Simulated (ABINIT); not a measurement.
# NaHO (P2_1/m): G0W0 with ABINIT, start to end, part 3 of 3

How does a plane-wave GW calculation on NaHO (P2_1/m) run from the first input to the gap?

ABINIT 10.8.3; LDA and many-body steps on it, plane waves. Known limits of the many-body steps: not at the basis limit; coarse k mesh.

So far. Step 3 (Bands along the symmetry lines): The gap is 2.933 eV, as in the run before at this level. Step 4 (Empty states on the mesh, 4×4×2 mesh, 98 bands): On this mesh the gap is 2.933 eV.

## (5) Screening, 4×4×2 mesh, 90 bands, screening to 130.6 eV

The RPA dielectric matrix is built and inverted for each q.

This step: RPA screening on LDA, plane waves, norm-conserving pseudopotentials.

File run.abi:

```
acell 3*1.0 Angstrom
rprim 
  3.377892849400 0.000000000000 0.000000000000
  0.000000000000 3.372063600000 0.000000000000
  -1.555168605400 0.000000000000 5.386956247000
ntypat 3
znucl 11 1 8
natom 6
typat 1 1 2 2 3 3
xred 
  0.667027160000 0.250000000000 0.818371550000
  0.332972840000 0.750000000000 0.181628450000
  0.959471820000 0.250000000000 0.419055050000
  0.040528180000 0.750000000000 0.580944950000
  0.146226840000 0.750000000000 0.759474810000
  0.853773160000 0.250000000000 0.240525190000
pp_dirpath "pseudos"
pseudos "Na.upf, H.upf, O.upf"
ecut 38
ngkpt 4 4 2
nshiftk 1
shiftk 0 0 0
kptopt 1
chksymbreak 0
istwfk *1
occopt 1
irdwfk 1
optdriver 3
nband 90
ecuteps 4.8
inclvkb 2
awtr 1
symchi 1
indata_prefix "in"
outdata_prefix "out"
tmpdata_prefix "tmp"
```

Launch:

```sh
$ OMP_NUM_THREADS=1 mpirun -n 8 abinit run.abi > log
```

Numbers of over 12 decimals in the logs are rounded to 6 here.

The log of the run:

```text
.Version 10.8.3 of ABINIT. v10.8.2 released Aug 2026.

 Symmetries : space group P2_1/m (# 11); Bravais mP (primitive monocl.)
[... echo of the input left out ...]
== DATASET  1 ==================================================================
-   mpi_nproc: 8, omp_nthreads: 1 (-1 if OMP is not activated)

--- !DatasetInfo
iteration_state: {dtset: 1, }
dimensions: {natom: 6, nkpt: 18, mband: 90, nsppol: 1, nspinor: 1, nspden: 1, mpw: 4656, }
cutoff_energies: {ecut:  38.0, pawecutdg:  -1.0, }
electrons: {nelect:   3.20000000E+01, charge:   0.00000000E+00, occopt:   1.00000000E+00, tsmear:   1.00000000E-02, }

 SCREENING: Calculation of the susceptibility and dielectric matrices

 Based on a program developped by R.W. Godby, V. Olevano, G. Onida, and L. Reining.
 Incorporated in ABINIT by V. Olevano, G.-M. Rignanese, and M. Torrent.
.Using double precision arithmetic ; gwpc =  8

[... cell and pseudopotentials left out ...]
--------------------------------------------------------------------------------

 ==== K-mesh for the wavefunctions ====
 Number of points in the irreducible wedge :    18
[... list of points left out ...]
 Together with  4 symmetry operations and time-reversal symmetry
 yields    32 points in the full Brillouin Zone.

 ==== Q-mesh for the screening function ====
 Number of points in the irreducible wedge :    18
[... list of points left out ...]
 Together with  4 symmetry operations and time-reversal symmetry
 yields    32 points in the full Brillouin Zone.

 setmesh: FFT mesh size selected  =    24x   24x   40
          total number of points  =        23040

 vcoul_init : cutoff-mode = AUXILIARY_FUNCTION
 q-points for optical limit:   1
     1)      0.000010    0.000020    0.000030

- screening: taking advantage of time-reversal symmetry
- Maximum band index for partially occupied states nbvw = 16
- Remaining bands to be divided among processors   nbcw = 74
- Number of bands treated by each node ~9

 Number of electrons calculated from density =   32.0000; Expected =   32.0000
 average of density, n =  0.077280
 r_s =    1.4564
 omega_plasma =   26.8157 [eV]

 calculating chi0 at frequencies [eV] :
  1    0.000000E+00    0.000000E+00
  2    0.000000E+00    2.681574E+01

--------------------------------------------------------------------------------
  q-point number  1        q = ( 0.000000, 0.000000, 0.000000) [r.l.u.]
--------------------------------------------------------------------------------
[... chi0 elements left out ...]
 For q-point:  0.000010 0.000020 0.000030
  dielectric constant =   2.3948
  dielectric constant without local fields =   2.6353

  Average fulfillment of the sum rule on Im[epsilon] for q-point    1 :     47.52  [%]
[... wings left out ...]
  q-point number  2        q = ( 0.250000, 0.000000, 0.000000) [r.l.u.]
--------------------------------------------------------------------------------
[... chi0 elements left out ...]
  Average fulfillment of the sum rule on Im[epsilon] for q-point    2 :     55.71  [%]

 [... 16 further q-points ...]
```

Run time: 1.9 min. Hardware: 8 MPI ranks of Arm Neoverse N1, shared host; peak memory 2.4 GiB.

Numbers from this step:

| Item | Value |
| --- | --- |
| ε∞ with local fields, on this mesh, along the program's q direction | 2.395 |
| the same without local fields | 2.635 |
| plasma frequency | 26.82 eV |
| plane waves in the screening matrix | 201 |

Local fields lower ε∞ by 9 %. On a Γ-centred mesh this coarse the value itself is usually too large, while a short band sum pulls it down.

## (6) Self-energy, 4×4×2 mesh, 90 bands, screening to 130.6 eV

The self-energy is evaluated for the states that the input lists, and the levels follow from it, in one-shot runs by the linearised quasiparticle equation.

This step: G0W0 on LDA, plane waves, norm-conserving pseudopotentials.

run.abi: that of step 5 with these lines changed.

```diff
@@ -27,8 +27,15 @@
 irdwfk 1
-optdriver 3
+optdriver 4
 nband 90
+gwcalctyp 0
+ecutsigx 38
+symsigma 1
+nkptgw 1
+kptgw 
+  0.0000000000 0.0000000000 0.0000000000
+bdgw 
+  15 18
 ecuteps 4.8
-inclvkb 2
-awtr 1
-symchi 1
+irdscr 1
+ppmodel 1
 indata_prefix "in"
```

The log of the run:

```text
.Version 10.8.3 of ABINIT. v10.8.2 released Aug 2026.

 Symmetries : space group P2_1/m (# 11); Bravais mP (primitive monocl.)
[... echo of the input left out ...]
== DATASET  1 ==================================================================
-   mpi_nproc: 8, omp_nthreads: 1 (-1 if OMP is not activated)

--- !DatasetInfo
iteration_state: {dtset: 1, }
dimensions: {natom: 6, nkpt: 18, mband: 90, nsppol: 1, nspinor: 1, nspden: 1, mpw: 4656, }
cutoff_energies: {ecut:  38.0, pawecutdg:  -1.0, }
electrons: {nelect:   3.20000000E+01, charge:   0.00000000E+00, occopt:   1.00000000E+00, tsmear:   1.00000000E-02, }

 SIGMA: Calculation of the GW corrections

 Based on a program developped by R.W. Godby, V. Olevano, G. Onida, and L. Reining.
 Incorporated in ABINIT by V. Olevano, G.-M. Rignanese, and M. Torrent.
.Using double precision arithmetic ; gwpc =  8

[... cell and pseudopotentials left out ...]
--------------------------------------------------------------------------------

 ==== K-mesh for the wavefunctions ====
 Number of points in the irreducible wedge :    18
[... list of points left out ...]
 Together with  4 symmetry operations and time-reversal symmetry
 yields    32 points in the full Brillouin Zone.

 ==== Q-mesh for screening function ====
 Number of points in the irreducible wedge :    18
[... list of points left out ...]
 Together with  4 symmetry operations and time-reversal symmetry
 yields    32 points in the full Brillouin Zone.

 vcoul_init : cutoff-mode = AUXILIARY_FUNCTION
 q-points for optical limit:   1
     1)      0.000010    0.000020    0.000030
 setmesh: FFT mesh size selected  =    36x   36x   60
          total number of points  =        77760

 Number of electrons calculated from density =   32.0000; Expected =   32.0000
 average of density, n =  0.077280
 r_s =    1.4564
 omega_plasma =   26.8157 [eV]

 === KS Band Gaps ===
  >>>> For spin  1
   Minimum direct gap =   2.9329 [eV], located at k-point      :   0.0000  0.0000  0.0000
   Fundamental gap    =   2.9329 [eV], Top of valence bands at :   0.0000  0.0000  0.0000
                                       Bottom of conduction at :   0.0000  0.0000  0.0000
 SIGMA fundamental parameters:
 PLASMON POLE MODEL  1
 number of plane-waves for SigmaX                 4635
 number of plane-waves for SigmaC and W            201
 number of plane-waves for wavefunctions          4635
 number of bands                                    90
 number of independent spin polarizations            1
 number of spinorial components                      1
 number of k-points in IBZ                          18
 number of q-points in IBZ                          18
 number of symmetry operations                       4
 number of k-points in BZ                           32
 number of q-points in BZ                           32
 number of frequencies for dSigma/dE                 9
 frequency step for dSigma/dE [eV]                0.25
 number of omega for Sigma on real axis              0
 max omega for Sigma on real axis  [eV]           0.00
 zcut for avoiding poles [eV]                     0.10

 EPSILON^-1 parameters (SCR file):
 dimension of the eps^-1 matrix on file            201
 dimension of the eps^-1 matrix used               201
 number of plane-waves for wavefunctions          4635
 number of bands                                    90
 number of q-points in IBZ                          18
 number of frequencies                               2
 number of real frequencies                          1
 number of imag frequencies                          1

 matrix elements of self-energy operator (all in [eV])

 Perturbative Calculation

--- !SelfEnergy_ee
iteration_state: {dtset: 1, }
kpoint     : [   0.000,    0.000,    0.000, ]
spin       : 1
KS_gap     :    2.933
QP_gap     :    5.818
Delta_QP_KS:    2.885
data: !SigmaeeData |
     Band     E0 <VxcDFT>   SigX SigC(E0)      Z dSigC/dE  Sig(E)    E-E0       E
       15  -0.566 -18.933 -24.972   4.244   0.792  -0.262 -20.356  -1.422  -1.989
       16  -0.356 -19.230 -25.098   4.191   0.792  -0.263 -20.558  -1.328  -1.684
       17   2.577 -10.275  -5.723  -2.757   0.867  -0.153  -8.718   1.557   4.135
       18   8.167  -9.751  -4.415  -3.146   0.867  -0.154  -7.854   1.897  10.065

== END DATASET(S) ==============================================================
================================================================================

 -outvars: echo values of variables after computation  --------
           etotal      0.0000000000E+00
            nband          90
             nkpt          18
          spgroup          11
 [... the other variables as echoed above ...]

 Calculation completed.
```

Wall time 8.4 s (8 MPI ranks); peak memory 1.4 GiB.

Numbers from this step:

| Quantity | Value |
| --- | --- |
| G0W0 gap on the points computed | 5.819 eV |
| starting gap on the mesh | 2.933 eV |
| k of the valence top | 0, 0, 0 |
| k of the conduction bottom | 0, 0, 0 |
| Z at the valence top | 0.792 |
| Z at the conduction bottom | 0.867 |
| least direct G0W0 gap on the computed points | 5.819 eV |

The gap on the mesh goes from 2.93 eV to 5.82 eV, a correction of +2.89 eV.

Limits: finite bands, cutoff and mesh; coarse k mesh. v1 is the top filled band, c1 the lowest empty one. Levels before and after the correction, in eV, zero at the valence-band top of each column:

```csv
,conduction bottom,valence top
Kohn-Sham,2.93,0.00
G0W0,5.82,0.00
```

```csv
,level,energy (eV)
Kohn-Sham,Γ v2,-0.211
Kohn-Sham,Γ v1,0.000
Kohn-Sham,Γ c1,2.933
Kohn-Sham,Γ c2,8.523
G0W0,Γ v2,-0.305
G0W0,Γ v1,0.000
G0W0,Γ c1,5.819
G0W0,Γ c2,11.749
```

## (7) Where the time went

Times are wall times on 8 MPI ranks of Arm Neoverse N1, shared host, good to a factor of about two.

| step | time | share | memory (GiB) |
| --- | --- | --- | --- |
| ground state | 56 s | 20 % | 0.66 |
| bands along the symmetry lines | 28 s | 10 % | 0.62 |
| empty states on the mesh | 66 s | 24 % | 0.64 |
| screening | 1.9 min | 42 % | 2.4 |
| self-energy | 8.4 s | 3 % | 1.4 |

## (8) What came out

* LDA gap: 2.93 eV, direct
* G0W0 gap on the mesh: 5.82 eV
* GW settings: 4×4×2 mesh, 90 bands, screening to 130.6 eV, Godby-Needs plasmon pole
* known limits: not at the basis limit; coarse k mesh

What this shows: G0W0 moves the gap on the mesh from 2.93 eV to 5.82 eV (+2.89 eV), with Z of 0.79 and 0.87 at the edges. Local fields lower the RPA ε∞ on this mesh from 2.64 to 2.39; a Γ-centred mesh this coarse tends to raise both, most where the direct gap is narrow, while a short band sum lowers them. Only 1 of the mesh's irreducible points was corrected, so a valley elsewhere could overtake. The dearest step here is «screening». Bands and cutoff are finite, so the gap is not at the basis limit. The miss can reach some tenths of an eV and take either sign; the mesh is an error of its own. In the G0W0 run levels were corrected at 1 k point alone, so a gap called «on the mesh» is the least over those, and an edge elsewhere would be missed. The 4×4×2 mesh is coarse for this cell, which bears on the long-range parts of exchange and screening.

[Paths, hosts, dates, memory and timing lines, banners, echoed tables and standing remarks are left out of the program output.]

[Logs are printed without paths, hosts, clocks, repeated set-up lines and the standing remarks that a program may print on its own settings, such as how far it seeks lower states.]

[Runs of the session that timed out or met a known fault of the program may be left out.]

[Hosts, paths, dates, database ids (printed as entryN), source tags and the programs' standing remarks are cut or masked in the printed files.]

[G0W0 gaps are taken among the corrected bands and points alone; a level outside them can change the order at an edge.]

[Where the unnamed code stands beside ABINIT at settings called matched, ABINIT's density can come from a denser mesh and the files from another edition; pairs whose starting gaps differed by over 0.03 eV were left out, so agreement reads better than it is.]
